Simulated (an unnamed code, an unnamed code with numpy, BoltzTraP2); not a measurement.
# Cs2Se: deformation potentials from strained cells, part 2 of 2

What does a small strain do to the gap and valleys of Cs2Se? The cell was relaxed beforehand at this level; its volume lies 11.0 % under that of the starting entry.

unnamed code; DFT LDA, scalar-relativistic, plane waves, PAW.

So far. Step 5 (Strained cell: uniform, -0.5 %): The pressure is 0.25 GPa.

### 8. Strained cell: along z, +0.5 %

A stretch along z gives the potentials and stresses for that axis.

The cell differs from the one that the last finished run ended in (a 5.737 → 5.763 Å, b 5.737 → 5.763 Å, c 5.744 → 5.763 Å).

Input file input.yaml:

```yaml
crystal:
  lattice:
    - [2.8734006119, 1.6589586168, 4.7125529557]
    - [-2.8734006119, 1.6589586168, 4.7125529557]
    - [0.0, -3.3179172335, 4.7125529557]
  atoms:
    - { symbol: Cs, position: [0.7499277987, 0.7499277987, 0.7499277987] }
    - { symbol: Cs, position: [0.2500722013, 0.2500722013, 0.2500722013] }
    - { symbol: Se, position: [1.0, 0.0, 0.0] }
kpoints:
  mp_grid: { grid: [6, 6, 6] }
hamiltonian:
  xc: lda
scf:
  occupations: { method: gaussian, width: 0.01 }
  n_extra_bands: 7
output:
  forces: true
  stress: true
  eigenvalues: true
  eigenstates:
    kpoints: [[0.0, 0.0, 0.0], [0.0, 0.5, 0.5], [0.5, 0.0, 0.5], [0.5, 0.5, 0.0]]
  write_potential: true
  volumetric_format: npy
relax:
  adjacent_minimum: "off"
  f_tol: 0.002
  max_steps: 30
```

The run is started by

```
$ dft run input.yaml --threads 2 --pin off --max-ram 5120MiB --backend cpu --events-out ev --progress --plain --runs-dir out
```

Numbers of over 12 decimals in the logs are rounded to 6 here.

Log:

```text
[...]
Crystal: 3 atoms, lattice volume = 134.784 Å³
Basis set: ecut = 420 eV, 2685 PW (Γ)
Bands: 24, of which v1, the nominal top of the filled ones, is band 17 counted from 1 (16 counted from 0)
Symmetry: 12 space group operations
[...]
k-points: 32 of 216
[...]
k-point 31: bands = [... 13 lower, -3.1871, 4.1529, 4.2138, 4.2138, 7.8320, 8.8360, 8.8360, 9.2014, ... 3 higher]
--- Relaxed structure (3 steps of the walk, 3 accepted, 0 SCFs on fresh bases) ---
  F+E_penalty+E_count = -16396.42898567 eV   max|allowed force component| = 3.719e-4 eV/Å
  atoms:
    - { symbol: Cs, position: [0.750360, 0.750360, 0.750360] }
    - { symbol: Cs, position: [0.249640, 0.249640, 0.249640] }
    - { symbol: Se, position: [1.000000, 1.1102230246251565e-16, 0.0] }
[key lines of the parts left out:]
SCF converged after 4 iterations
Free energy (F): -16396.428986 eV
Fermi energy:    5.406223 eV
P = ⅓ Tr σ = -0.0798 GPa (-0.798 kbar)
```

Elapsed: 10 s, on 2 threads of Arm Neoverse V1, shared host; peak memory 0.43 GiB.

From the run's Fermi level; bands 1 to 17 are filled. Levels at the listed points:

| k1 | k2 | k3 | band 15 (eV) | band 16 (eV) | band 17 (eV) | band 18 (eV) | band 19 (eV) | band 20 (eV) |
| --- | --- | --- | --- | --- | --- | --- | --- | --- |
| 0 | 0 | 0 | -1.6 | -1.595 | -1.595 | 0.857 | 2.342 | 2.342 |
| 0 | 0.5 | 0.5 | -1.78 | -0.8578 | -0.8571 | 1.569 | 2.955 | 3.255 |
| 0.5 | 0 | 0.5 | -1.78 | -0.8578 | -0.8571 | 1.569 | 2.955 | 3.255 |
| 0.5 | 0.5 | 0 | -1.78 | -0.8578 | -0.8571 | 1.569 | 2.955 | 3.255 |

### 9. Strained cell: along z, -0.5 %

The same strain reversed: the difference of the two runs gives the linear term.

The cell differs from the one that the last finished run ended in (a 5.763 → 5.725 Å, b 5.763 → 5.725 Å, c 5.763 → 5.725 Å, α 59.8 → 60.3°, β 59.8 → 60.3°, γ 59.8 → 60.3°).

input.yaml: that of step 8 with these lines changed.

```diff
@@ -2,5 +2,5 @@
   lattice:
-    - [2.8734006119, 1.6589586168, 4.7125529557]
-    - [-2.8734006119, 1.6589586168, 4.7125529557]
-    - [0.0, -3.3179172335, 4.7125529557]
+    - [2.8734006119, 1.6589586168, 4.6656618815]
+    - [-2.8734006119, 1.6589586168, 4.6656618815]
+    - [0.0, -3.3179172335, 4.6656618815]
   atoms:
```

Log:

```text
[...]
Crystal: 3 atoms, lattice volume = 133.443 Å³
Basis set: ecut = 420 eV, 2661 PW (Γ)
Bands: 24, of which v1, the nominal top of the filled ones, is band 17 counted from 1 (16 counted from 0)
Symmetry: 12 space group operations
[...]
k-points: 32 of 216
[...]
k-point 31: bands = [... 13 lower, -3.0870, 4.2581, 4.2917, 4.2917, 7.9133, 8.9383, 8.9383, 9.3540, ... 3 higher]
--- Relaxed structure (3 steps of the walk, 3 accepted, 0 SCFs on fresh bases) ---
  F+E_penalty+E_count = -16396.42894644 eV   max|allowed force component| = 5.150e-5 eV/Å
  atoms:
    - { symbol: Cs, position: [0.749482, 0.749482, 0.749482] }
    - { symbol: Cs, position: [0.250518, 0.250518, 0.250518] }
    - { symbol: Se, position: [1.0, 0.0, 0.0] }
[key lines of the parts left out:]
SCF converged after 4 iterations
Free energy (F): -16396.428946 eV
Fermi energy:    5.499647 eV
P = ⅓ Tr σ = 0.0831 GPa (0.831 kbar)
```

Wall time 10 s (2 threads); peak memory 0.42 GiB.

From the run's Fermi level; bands 1 to 17 are filled. Levels at the listed points:

| k1 | k2 | k3 | band 15 (eV) | band 16 (eV) | band 17 (eV) | band 18 (eV) | band 19 (eV) | band 20 (eV) |
| --- | --- | --- | --- | --- | --- | --- | --- | --- |
| 0 | 0 | 0 | -1.626 | -1.626 | -1.62 | 0.865 | 2.325 | 2.325 |
| 0 | 0.5 | 0.5 | -1.802 | -0.866 | -0.865 | 1.555 | 2.958 | 3.248 |
| 0.5 | 0 | 0.5 | -1.802 | -0.866 | -0.865 | 1.555 | 2.958 | 3.248 |
| 0.5 | 0.5 | 0 | -1.802 | -0.866 | -0.865 | 1.555 | 2.958 | 3.248 |

### 10. Deformation potentials

Levels of different cells share no zero. Differences between bands need none; single edges are taken against the potential at the nuclei and a deep semicore band.

This step: DFT LDA, scalar-relativistic, plane waves, PAW (unnamed code with numpy post-processing).

This step gave:

```
conduction volume potential             : -1.632 eV, from the deepest semicore band
valence volume potential                : -0.042 eV, from the deepest semicore band
longitudinal constants                  : 23.1, 23.1, 22.4 GPa, along x, y and z of the run's Cartesian frame, ions relaxed
modulus for uniform scaling (Voigt)     : 16.3 GPa
bulk modulus                            : 16.3 GPa
volume deformation potential of the gap : -1.59 eV, dE_gap/dlnV
pressure coefficient of the gap         : 97.5 meV/GPa
```

Central differences at +-0.005; hydro per unit volume strain; mean over a degenerate set; potential at the nuclei: smooth potential under a Gaussian of 0.2 Å, mean over atoms; neither reference gives absolute potentials. Deformation, by row:

| strain | band | point | kx (Å⁻¹) | ky (Å⁻¹) | kz (Å⁻¹) | dE/d(strain), from the electrostatic potential at the nuclei (eV) | the same from the deepest semicore band (eV) | lowest branch less the mean (eV) | highest branch less the mean (eV) |
| --- | --- | --- | --- | --- | --- | --- | --- | --- | --- |
| hydro | conduction | Γ | 0 | 0 | 0 | -0.815 | -1.632 | - | - |
| hydro | valence | F | 0.547 | 0.316 | -0.447 | 0.775 | -0.042 | -0.004 | 0.004 |
| xx | conduction | Γ | 0 | 0 | 0 | -0.815 | -1.635 | - | - |
| xx | valence | F | 0.547 | 0.316 | -0.447 | 0.794 | -0.026 | -0.465 | 0.465 |
| xx | valence | F | 0 | -0.631 | -0.447 | 0.738 | -0.082 | -0.13 | 0.13 |
| zz | conduction | Γ | 0 | 0 | 0 | -0.814 | -1.632 | - | - |
| zz | valence | F | 0.547 | 0.316 | -0.447 | 0.78 | -0.038 | -0.086 | 0.086 |

One per cent more volume, by uniform scaling, moves the gap of 1.72 eV by -16 meV.

### 11. Summary of results

* conduction volume potential: -1.632 eV, from the deepest semicore band
* valence volume potential: -0.042 eV, from the deepest semicore band
* longitudinal constants: 23.1, 23.1, 22.4 GPa, along x, y and z of the run's Cartesian frame, ions relaxed
* modulus for uniform scaling (Voigt): 16.3 GPa
* bulk modulus: 16.3 GPa
* volume deformation potential of the gap: -1.59 eV, dE_gap/dlnV
* pressure coefficient of the gap: 97.5 meV/GPa

In words: The gap changes by -1.59 eV per unit of uniform volume strain, and by 98 meV per GPa of hydrostatic pressure. Uniform shrinking of the cell opens the gap. Differences between bands need no reference. Shifts of a single edge depend on the reference, and neither one used here is absolute. Spin–orbit coupling is left out, which can shift and split bands of the heavier elements. If the crystal is layered, the relaxed spacing and all that follows from it lack the dispersion forces that bind the layers. The relaxation ended in space group Fm-3m.

[Launcher and loader lines and one remark on files are left out of these logs.]

[Logs are printed without paths, hosts, clocks, repeated set-up lines and the standing remarks that a program may print on its own settings, such as how far it seeks lower states.]

[Hosts, paths, dates, database ids (printed as entryN), source tags and the programs' standing remarks are cut or masked in the printed files.]
